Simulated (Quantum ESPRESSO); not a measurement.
# CsPbBr3 (Pm-3m): the double well of a soft mode

Aim: the energy of CsPbBr3 (Pm-3m) along its softest mode at Γ, fitted by an even polynomial.

Calculated with Quantum ESPRESSO 7.5; DFT LDA, scalar-relativistic, plane waves, PseudoDojo norm-conserving pseudopotentials.

## Step 1: Set-up

It takes space group Pm-3m (No. 221, cubic). Conventional cell: a = 5.781 Å, b = 5.781 Å, c = 5.781 Å, α = 90.00°, β = 90.00°, γ = 90.00°. Nearest to Cs lie 12 Br at 4.09 Å. Nearest to Pb lie 6 Br at 2.89 Å. Nearest to Br lie 2 Pb at 2.89 Å and 4 Cs at 4.09 Å. Farther neighbours and most contacts between anions are not listed.

As a file:

```cif
data_structure
_symmetry_space_group_name_H-M 'P 1'
_symmetry_Int_Tables_number 1
_cell_length_a 5.7808
_cell_length_b 5.7808
_cell_length_c 5.7808
_cell_angle_alpha 90.000
_cell_angle_beta 90.000
_cell_angle_gamma 90.000
_cell_volume 193.18
loop_
_atom_site_label
_atom_site_type_symbol
_atom_site_fract_x
_atom_site_fract_y
_atom_site_fract_z
_atom_site_occupancy
Cs1 Cs 0.00000 0.00000 0.00000 1
Pb2 Pb 0.50000 0.50000 0.50000 1
Br3 Br 0.00000 0.50000 0.50000 1
Br4 Br 0.50000 0.00000 0.50000 1
Br5 Br 0.50000 0.50000 0.00000 1
```

This is the cell after its relaxation at this level of theory, not the database cell from which that began.

## Step 2: The unstable mode

Linear response at Γ, with the sum rule, finds imaginary modes; the lowest is taken, along z where it is degenerate, and its pattern is scaled so that the atom that moves most moves by Q. Cutoff 62 Ry, k mesh 4×4×4.

Output:

```text
[banners, grids, parts of the stress and lines that vanish by symmetry left out]
Program DYNMAT v.7.5
     Reading Dynamical Matrix from file g.dyn
     ...Force constants read
     ...epsilon and Z* read
     A direction for q was not specified:TO-LO splitting will be absent

     Polarizability (A^3 units)
     multiply by 0.309378 for Clausius-Mossotti correction
       102.950346    0.000000    0.000000
         0.000000  102.950346    0.000000
[...]
IR activities are in (D/A)^2/amu units

# mode   [cm-1]    [THz]      IR
    1    -28.04   -0.8407    0.3627
    2    -28.04   -0.8407    0.3627
[...]
14    114.36    3.4286   11.5401
   15    114.36    3.4286   11.5401

Electronic dielectric permittivity tensor (relative, adimensional)
[...]
... with zone-center polar mode contributions
[...]
0.000000   19.784048    0.000000
        -0.000000    0.000000   19.784048

=------------------------------------------------------------------------------=
   JOB DONE.
=------------------------------------------------------------------------------=
[end of the log left out, with the tail of the file of modes that dynmat.x writes under the same name]
```

The mode has the frequency 28.0i cm⁻¹ and the mass m = Σ Mᵢ uᵢ² = 271.83 u for this scaling.

| atom | x | y | z |
| --- | --- | --- | --- |
| Cs1 | 0.000 | 0.000 | -0.891 |
| Pb2 | 0.000 | 0.000 | -0.169 |
| Br3 | 0.000 | 0.000 | 1.000 |
| Br4 | 0.000 | 0.000 | 1.000 |
| Br5 | 0.000 | 0.000 | -0.080 |

## Step 3: Energies along the mode

Single points at fixed cell, with no other coordinate relaxed.

From the run at Q = 0.04 Å; the symmetric cell has -3844.2475 eV:

Output:

```text
[banners, grids, parts of the stress and lines that vanish by symmetry left out]
[banner, memory and clock lines left out]
Program PWSCF v.7.5

[...]
kinetic-energy cutoff     =      62.0000  Ry
     charge density cutoff     =     248.0000  Ry
     scf convergence threshold =      1.0E-11
[...]
Exchange-correlation= SLA  PW   NOGX NOGC
                           (   1   4   0   0   0   0   0)
[...]
8 Sym. Ops. (no inversion) found
[...]
number of k points=    18
[...]
End of self-consistent calculation
[...]
highest occupied, lowest unoccupied level (ev):     4.2048    5.4063
!    total energy              =    -282.54702541 Ry
[...]
convergence has been achieved in  11 iterations
[...]
atom    1 type  1   force =     0.00000000    0.00000000   -0.00052119
     atom    2 type  2   force =     0.00000000    0.00000000   -0.00014897
     atom    3 type  3   force =     0.00000000    0.00000000    0.00034571
     atom    4 type  3   force =     0.00000000    0.00000000    0.00034571
     atom    5 type  3   force =     0.00000000    0.00000000   -0.00002126
     Total force =     0.000730     Total SCF correction =     0.000002

     XML data file, charge density, pseudopotentials, collected wavefunctions
```

The point at Q = 0.319 Å is held back.

| Q (Å) | energy change (meV/cell) |
| --- | --- |
| 0 | 0.00 |
| 0.04 | -0.62 |
| 0.08 | -2.36 |
| 0.12 | -4.91 |
| 0.159 | -7.73 |
| 0.199 | -10.39 |
| 0.239 | -12.14 |
| 0.279 | -12.22 |
| 0.319 | ? |
| 0.359 | -4.02 |

## Step 4: The fit

Least squares on E = a Q² + b Q⁴ + c Q⁶ gives a = -385 meV/Å², b = 3210 meV/Å⁴ and c = -3634 meV/Å⁶. The minimum lies at Q = 0.260 Å, 12.4 meV a cell below the symmetric structure.

The curvature at Q = 0 is m ω² = 2a, so ω = 521.47 √(2a/m) cm⁻¹ with a in eV/Å² and m in u: 27.7i cm⁻¹, against 28.0i from linear response. At Q = 0.319 Å the fit predicts -9.72 meV.

## Step 5: The point that was held back

Output:

```text
[banners, grids, parts of the stress and lines that vanish by symmetry left out]
[banner, memory and clock lines left out]
Program PWSCF v.7.5

[...]
kinetic-energy cutoff     =      62.0000  Ry
     charge density cutoff     =     248.0000  Ry
     scf convergence threshold =      1.0E-11
[...]
Exchange-correlation= SLA  PW   NOGX NOGC
                           (   1   4   0   0   0   0   0)
[...]
8 Sym. Ops. (no inversion) found
[...]
number of k points=    18
[...]
End of self-consistent calculation
[...]
highest occupied, lowest unoccupied level (ev):     3.7133    5.4315
!    total energy              =    -282.54770096 Ry
[...]
convergence has been achieved in  12 iterations
[...]
atom    1 type  1   force =     0.00000000    0.00000000    0.00012256
     atom    2 type  2   force =     0.00000000    0.00000000    0.00141834
     atom    3 type  3   force =     0.00000000    0.00000000   -0.00167492
     atom    4 type  3   force =     0.00000000    0.00000000   -0.00167492
     atom    5 type  3   force =     0.00000000    0.00000000    0.00180893
     Total force =     0.003303     Total SCF correction =     0.000002

     XML data file, charge density, pseudopotentials, collected wavefunctions
```

It lies at -9.81 meV, 0.09 meV from the prediction.

## Step 6: Outcome

```json
{
 "depth of the well": "12.4 meV a cell",
 "amplitude at the minimum": "0.26 Å"
}
```

**Reading.** Along this mode CsPbBr3 (Pm-3m) gains 12.4 meV a cell at Q = 0.26 Å, which is 0.48 times k_BT at 300 K. The curvature of the fit and the linear response differ by 1 % in frequency. Strain and the other modes were held fixed; relaxing them can only deepen the well. A depth for one cell is no transition temperature: that needs the coupling between cells.

Measured cost of this study's runs, whether or not they are used above (LDA, CsPbBr3, 5 atoms, k-mesh 4×4×4, cutoff 62 Ry), on shared hosts:

| program | run | hardware | runs | wall time |
| --- | --- | --- | --- | --- |
| Quantum ESPRESSO's pw.x | SCF | 4 MPI ranks of Intel Xeon at 2.70GHz | 10 | 26 to 62 s each |
| Quantum ESPRESSO's ph.x | phonons by linear response | 4 MPI ranks of Intel Xeon at 2.70GHz | 1 | 17 min |
| Quantum ESPRESSO's dynmat.x | zone-centre modes, IR and Raman | 1 thread of Intel Xeon at 2.70GHz | 1 | 0.7 s |

Each time is that of one step. Some steps read the files of earlier runs, which need not all be listed here.

[Host names and launcher messages were left out of these logs when they were recorded.]

[Logs are printed without paths, hosts, clocks, repeated set-up lines and the standing remarks that a program may print on its own settings, such as how far it seeks lower states.]

[Hosts, paths, dates, database ids (printed as entryN), source tags and the programs' standing remarks are cut or masked in the printed files.]
